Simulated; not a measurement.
# Charge state −1 of V_Cl in SrCl2 (Fm-3m), part 2 of 2

Aim: the structure, spin and electronic states of V_Cl in SrCl2 (Fm-3m) with charge −1. The model is a cell of 54 host atoms with 1 Cl taken out.

Plane-wave PAW DFT, PBEsol; relaxation and single points of a defect supercell at fixed charge in a uniform background.

So far: The starting structure; Relaxation, PBEsol.

**3. Single point on the relaxed structure**

Level of this step: plane-wave PAW DFT, PBEsol; single point of a charged defect supercell on the structure relaxed with PBEsol.

Defect states can disperse in a cell of this size, so the energy is taken again at a 2×2×2 shifted mesh, on the relaxed structure. This run also reports how far each state near the gap is spread.

The sampling is now a 2×2×2 shifted mesh.

File qm1.point/input.yaml:

```yaml
crystal:
  checkpoint: "../qm1.relax.run"
  host: checkpoint
total_charge: -1
basis:
  ecutwfc: 420
  xc_grid: 2
hamiltonian:
  xc: pbesol
kpoints:
  mp_grid: { grid: [2, 2, 2], shift: [0.5, 0.5, 0.5] }
scf:
  occupations: { method: fermi_dirac, width: 0.01 }
  max_iter: 80
output:
  forces: true
  eigenvalues: true
  charged_corrections:
    epsilon: 3.02
    static_epsilon: 7.8
    defect_position: [0.625, 0.416667, 0.416667]
  eigenstates: { localisation: true }
  populations: true
  band_densities: [{ bands: [v1, v1] }, { bands: [c1, c1] }]
  write_density: true
  write_potential: true
  volumetric_format: npy
checkpoint:
  read: "../qm1.relax.run"
  write: "../qm1.point.run"
  compress: false
  write_wavefunctions: false
  write_every: 100000
```

The run is started by

```console
dft run input.yaml --threads 4 --pin off --max-ram 7536MiB --backend cpu --events-out ev --progress --plain --runs-dir out
```

Numbers of over 12 decimals in the logs are rounded to 6 here.

Output:

```text
[...]
crystal.checkpoint: the structure is that of <dir>, a `relax` run, at its step 5: its result, under pbesol at a charge of -1 e; 53 atoms read, 0 with a starting moment; crystal.structure_sha256 for this input is
[...]
Crystal: 53 atoms, lattice volume = 1483.219 Å³
Basis set: ecut = 420 eV, 29085 PW (Γ), exchange–correlation on 144×200×200 points (8 copies of the dense FFT grid, shifted against one another)
Bands: 266, of which v1, the nominal top of the filled ones, is band 213 counted from 1 (212 counted from 0)
Symmetry: 1 space group operations
[...]
k-points: 4 of 8 (time reversal used)
[...]
SCF iter   6: F=-100111.504848 eV  HF=-100111.504848 eV  |F-HF|=8.10e-8  |Δ(HF+E_count)|=   9.52e-7  Δρ=1.46e-6  dr2=6.69e-8  ethr=2.35e-11  ⟨swp⟩=17.0  Hψ=9490  notcnv=0
SCF 1 converged in 6 iterations: F = -100111.504848 eV  dr2 = 6.69e-8
[...]
SCF converged after 6 iterations
Free energy (F): -100111.504848 eV
[...]
Internal energy: -100111.504848 eV  (E = F + TS)
E sigma→0 (E₀):  -100111.504848 eV
Fermi energy:    8.149949 eV
[...]
--- Forces (eV/Å), atoms counted from 1 ---
  atom   1  Sr    -0.01159154     0.00186842     0.00139544
  atom   2  Cl    -0.02628174     0.00170285     0.00264168
  [... 2 atoms left out ...]
  atom   5  Cl     0.00737136     0.00024700    -0.03676109
  [... 5 atoms left out ...]
  atom  11  Cl     0.00309436    -0.03521201     0.00085898
  [... 1 atom left out ...]
  atom  13  Sr     0.04095794    -0.02248493    -0.02147567
  atom  14  Cl     0.02770995     0.00118477    -0.00464713
  [... 14 atoms left out ...]
  atom  29  Cl    -0.06139693    -0.01246102    -0.00980021
  [... 2 atoms left out ...]
  atom  32  Cl     0.00749303     0.04140249    -0.00381820
  [... 5 atoms left out ...]
  atom  38  Cl     0.00254137    -0.00232568     0.03995309
  [... 1 atom left out ...]
  atom  40  Sr     0.03086263     0.02422794     0.02913463
  [... 1 atom left out ...]
  atom  42  Sr    -0.02815301    -0.03588546     0.04432844
  [... 5 atoms left out ...]
  atom  48  Sr    -0.02798891     0.04023249    -0.04144934
  [... 5 atoms left out ...]
  max |Σ_I F_I| component: 4.11e-5 eV/Å
--- Charged-cell corrections in eV (Makov–Payne, q = -1.000 e, ε = 3.020 of the electrons, 7.800 with the ions) ---
[...]
E_corr1          = +0.586238  (monopole, q²α_M/2εL)
  F Makov-Payne    = n/a  (the rows are of the electrons' constant alone; dft place-levels tells what screens the charge)
[...]
--- Band table (eV) ---
[...]
[... further k-points left out ...]
--- Löwdin populations: 53 sites ---
  site symbol       q [e]
     0     Sr      8.3677
     1     Cl      7.7287
  [... 2 atoms left out ...]
     4     Cl      7.7225
  [... 5 atoms left out ...]
    10     Cl      7.7225
  [... 1 atom left out ...]
    12     Sr      8.5730
    13     Cl      7.7225
  [... 14 atoms left out ...]
    28     Cl      7.7230
  [... 2 atoms left out ...]
    31     Cl      7.7223
  [... 5 atoms left out ...]
    37     Cl      7.7223
  [... 1 atom left out ...]
    39     Sr      8.5731
  [... 1 atom left out ...]
    41     Sr      8.5912
  [... 5 atoms left out ...]
    47     Sr      8.5899
  [... 5 atoms left out ...]
  spilling = 0.010073 (of n_electrons = 426.000000)
--- Band densities, each state counted as filled ---
  window                                       electrons  max residual (eV)  cut levels
  bands: [v1, v1]                               2.000000             1.7e-9           0
  bands: [c1, c1]                               2.000000             4.8e-4           0
```

Run time: 2.2 min. Hardware: 4 threads of Arm Neoverse V1, shared host; peak memory 6.2 GiB; 8.4 min of CPU time.

Reading the cycles: dr2 is the Hartree energy of the density residual (eV), the measure of convergence; HF is the Harris–Foulkes estimate of the energy, which meets the free energy F at convergence.

Under PBEsol at a 2×2×2 shifted mesh the largest force component on this structure is 0.06 eV/Å.

From eigenstates.tsv, first k-point; energies on the run's zero. The participation number counts the atoms that a state is spread over, of 53; bands count from 0.

```csv
spin,band,energy (eV),occupation,participation,largest share on,share
both,207,2.892,2.00,26.9,Cl2,0.11
both,208,2.943,2.00,12.8,Cl2,0.18
both,209,2.955,2.00,26.1,Cl20,0.05
both,210,3.047,2.00,33.5,Cl2,0.05
both,211,3.061,2.00,29.3,Cl2,0.09
both,212,7.665,2.00,9.2,Sr42,0.16
both,213,8.736,0.00,28.4,Sr42,0.09
both,214,8.768,0.00,31.6,Sr13,0.08
both,215,8.818,0.00,23.5,Sr40,0.10
both,216,8.870,0.00,47.7,Sr37,0.04
both,217,8.894,0.00,47.3,Sr51,0.04
```

Under PBEsol at the first k-point of a 2×2×2 shifted mesh, the highest filled state is spread over 9 of 53 atoms, and the lowest empty one, 1.07 eV above it, is spread over 28 of 53 atoms.

Löwdin populations of the atoms near the centre, and their excess over far atoms of the same element, which can also hold differences between inequivalent host sites (the log counts sites from 0):

```csv
atom,distance from the centre (Å),electrons,excess
Sr42,2.76,8.591,0.225
Sr48,2.77,8.590,0.224
Sr13,2.81,8.573,0.207
Sr40,2.81,8.573,0.207
Cl32,3.51,7.722,0.003
Cl29,3.51,7.723,0.004
Cl14,3.51,7.722,0.003
Cl5,3.51,7.723,0.003
```

Smooth density of the highest filled band in the bc plane at fractional x = 0.625, through the centre, with atoms of Cl within 0.45 Å of it.

Values in Å⁻³, 13 rows by 16 columns, each cell a mean:
```
0.000 0.000 0.000 0.000 0.000 0.000 0.000 0.000 0.000 0.000 0.000 0.000 0.000 0.000 0.000 0.000
0.000 0.000 0.000 0.000 0.000 0.000 0.000 0.000 0.000 0.000 0.000 0.000 0.000 0.000 0.000 0.000
0.000 0.000 0.000 0.000 0.000 0.000 0.000 0.000 0.000 0.000 0.000 0.000 0.000 0.000 0.000 0.000
0.000 0.001 0.001 0.000 0.000 0.000 0.001 0.000 0.000 0.000 0.000 0.000 0.000 0.000 0.000 0.000
0.000 0.000 0.000 0.000 0.002 0.002 0.000 0.000 0.000 0.000 0.000 0.000 0.000 0.000 0.000 0.000
0.000 0.000 0.001 0.004 0.009 0.015 0.013 0.006 0.002 0.000 0.000 0.000 0.000 0.000 0.000 0.000
0.000 0.000 0.001 0.005 0.021 0.046 0.052 0.032 0.010 0.002 0.000 0.000 0.000 0.000 0.000 0.000
0.000 0.001 0.000 0.001 0.014 0.045 0.062 0.058 0.033 0.005 0.000 0.001 0.000 0.000 0.000 0.000
0.000 0.000 0.000 0.000 0.002 0.016 0.043 0.049 0.039 0.007 0.002 0.000 0.000 0.000 0.000 0.000
0.000 0.000 0.000 0.000 0.001 0.001 0.007 0.016 0.016 0.005 0.001 0.000 0.000 0.000 0.000 0.000
0.000 0.000 0.000 0.000 0.000 0.000 0.000 0.002 0.003 0.002 0.000 0.000 0.000 0.000 0.000 0.000
0.000 0.000 0.000 0.000 0.000 0.000 0.001 0.000 0.000 0.000 0.000 0.001 0.000 0.000 0.000 0.000
0.000 0.000 0.000 0.000 0.000 0.000 0.000 0.000 0.000 0.000 0.000 0.000 0.000 0.000 0.000 0.000
```
Columns run along b (14.7 Å), rows up along c (14.7 Å). Atoms in or near the plane, at fractional coordinates: Cl at (0.08, 0.08), Cl at (0.08, 0.42), Cl at (0.08, 0.75), Cl at (0.42, 0.08), Cl at (0.42, 0.75), Cl at (0.75, 0.08), Cl at (0.75, 0.42), Cl at (0.75, 0.75).

Smooth density of the lowest empty band in the bc plane at fractional x = 0.625, through the centre, with atoms of Cl within 0.45 Å of it.

Values in units of 1e-3 Å⁻³, 13 rows by 16 columns, each cell a mean:
```
1.8 1.4 0.7 1.2 1.4 1.1 1.4 0.7 1.0 1.8 1.5 2.3 1.2 0.6 1.1 0.9
1.3 1.5 1.0 0.9 1.1 1.3 1.4 0.9 0.9 1.3 1.5 1.8 1.6 1.0 0.8 0.9
0.8 1.2 0.7 1.2 1.0 0.7 2.0 0.5 0.9 1.2 0.8 0.8 0.8 1.0 1.3 0.7
0.8 1.0 1.4 2.2 4.1 1.5 1.2 1.4 1.1 2.4 2.0 1.5 1.0 1.1 2.4 2.0
2.1 1.5 0.9 1.5 4.0 2.2 2.3 1.6 1.6 2.4 2.1 2.3 1.0 0.9 1.9 1.4
2.2 2.9 2.3 2.7 3.5 3.4 7.2 5.8 4.2 3.9 2.1 2.0 1.6 1.0 1.4 1.6
0.7 1.0 1.7 2.7 2.5 1.3 2.4 5.3 6.2 4.1 1.4 1.2 0.8 0.7 0.8 0.7
1.1 1.2 0.8 2.0 3.2 1.4 0.6 1.7 5.2 6.7 1.8 1.1 1.5 1.3 1.4 1.1
1.3 1.0 0.6 1.2 2.5 1.9 1.5 1.2 1.9 4.2 2.2 1.7 0.8 1.2 1.3 1.1
1.6 1.7 1.0 1.6 3.3 2.1 3.2 2.7 2.7 3.5 3.4 4.6 1.6 0.8 1.3 1.4
0.8 1.0 1.0 1.1 1.2 0.9 1.0 1.9 2.5 2.2 1.0 1.4 1.2 0.9 0.9 0.9
0.6 0.8 0.6 1.3 1.3 0.7 1.2 0.6 1.9 2.6 1.1 1.1 0.9 0.9 1.4 1.0
1.1 0.8 0.7 1.1 1.8 1.2 1.6 0.7 1.0 3.0 1.9 0.9 0.9 1.2 1.6 1.8
```
Columns run along b (14.7 Å), rows up along c (14.7 Å). Atoms in or near the plane, at fractional coordinates: Cl at (0.08, 0.08), Cl at (0.08, 0.42), Cl at (0.08, 0.75), Cl at (0.42, 0.08), Cl at (0.42, 0.75), Cl at (0.75, 0.08), Cl at (0.75, 0.42), Cl at (0.75, 0.75).

Valence density in the bc plane at fractional x = 0.625, through the centre, with atoms of Cl within 0.45 Å of it. It is the smooth field of the valence electrons, not physical close to the nuclei.

Values in e/Å³, 13 rows by 16 columns, each cell a mean:
```
0.2 0.1 0.1 0.0 0.2 0.3 0.1 0.1 0.1 0.1 0.4 0.1 0.1 0.1 0.1 0.3
0.1 0.1 0.0 0.0 0.0 0.1 0.1 0.0 0.0 0.0 0.1 0.1 0.0 0.0 0.0 0.1
0.8 0.9 0.2 0.0 0.0 0.5 1.1 0.4 0.0 0.0 0.2 1.1 0.7 0.1 0.0 0.1
0.6 1.2 0.9 0.1 0.1 0.3 1.0 1.2 0.2 0.1 0.1 0.9 1.3 0.4 0.1 0.1
0.2 0.2 0.2 0.1 0.4 0.4 0.1 0.3 0.1 0.2 0.4 0.1 0.2 0.2 0.1 0.4
0.1 0.0 0.0 0.0 0.1 0.3 0.1 0.0 0.0 0.0 0.1 0.1 0.0 0.0 0.0 0.1
0.6 0.5 0.1 0.0 0.0 0.1 0.1 0.0 0.0 0.0 0.2 0.7 0.3 0.0 0.0 0.1
0.9 1.2 0.7 0.1 0.1 0.1 0.1 0.1 0.1 0.1 0.2 1.2 1.3 0.3 0.0 0.1
0.2 0.6 0.5 0.1 0.3 0.3 0.1 0.1 0.1 0.4 0.4 0.2 0.7 0.3 0.1 0.3
0.2 0.0 0.0 0.0 0.1 0.3 0.1 0.0 0.0 0.1 0.3 0.1 0.0 0.0 0.0 0.2
0.3 0.2 0.0 0.0 0.0 0.2 0.2 0.1 0.0 0.0 0.1 0.3 0.1 0.0 0.0 0.1
1.0 1.1 0.4 0.0 0.0 0.5 1.3 0.8 0.1 0.0 0.2 1.3 1.0 0.2 0.0 0.1
0.3 1.0 0.8 0.1 0.2 0.2 0.8 1.0 0.2 0.1 0.2 0.6 1.1 0.4 0.1 0.2
```
Columns run along b (14.7 Å), rows up along c (14.7 Å). Atoms in or near the plane, at fractional coordinates: Cl at (0.08, 0.08), Cl at (0.08, 0.42), Cl at (0.08, 0.75), Cl at (0.42, 0.08), Cl at (0.42, 0.75), Cl at (0.75, 0.08), Cl at (0.75, 0.42), Cl at (0.75, 0.75).

From the caveats of place-levels on the PBEsol run of this state at a 2×2×2 shifted mesh, each cut to its opening words:

- charge −1: its displacements don't fall off away from the defect: farther atoms stand 0.025 Å off the host's places

**4. Summary of results**

| Property | Result |
| --- | --- |
| charge | −1 |
| total moment | none, the run has no spin polarisation |
| energy gained in the first finished relaxation of this state as set up | 0.45 eV, from the randomly displaced start |
| largest displacement from the ideal sites | 0.23 Å |
| atoms nearest to the centre | Sr 2.76, Sr 2.77, Sr 2.81, Sr 2.81, Cl 3.51, Cl 3.51, Cl 3.51, Cl 3.51, Cl 3.52, Cl 3.52 Å |
| correction by place-levels, image charge and alignment (PBEsol) | 0.34 eV |
| highest filled state at the first k-point | spread over 9 of 53 atoms |
| lowest empty state at the first k-point | 1.07 eV above it, spread over 28 of 53 atoms |

In words: At charge −1 the cell relaxes by 0.45 eV from its start (a figure that depends in part on that start) in its first finished relaxation; after the last one (PBEsol) atoms stand up to 0.23 Å from the ideal sites; at the first k-point the highest filled state is spread over 9 of 53 atoms and the lowest empty one lies 1.07 eV above it. place-levels (PBEsol) holds charge −1 at 0 μB, and puts (0/−1) at 4.94 eV above the valence top, with a gap of 5.25 eV. The energy fell by 0.445 eV from the randomly displaced start; against the sites as typed, Sr42 ends farthest off, by 0.23 Å, once the mean shift is taken out. Against a neutral run at the same places, place-levels reads the difference in charge as narrow (1.19 Å where it is widest against the cell, wide from 1.38 Å); the carrier so read can be that of either run. What this leaves open: PBEsol makes the gap too small and tends to spread out bound carriers.

[Logs are printed without paths, hosts, clocks, repeated set-up lines and the standing remarks that a program may print on its own settings, such as how far it seeks lower states.]

[Hosts, paths, dates, database ids (printed as entryN), source tags and the programs' standing remarks are cut or masked in the printed files.]

[A defect's name tells the site on which it was built; relaxed atoms can leave that site.]

[For some hosts the program warned that the k-mesh of the response run may be too coarse for force constants and the static dielectric constant; such warnings are not shown here.]
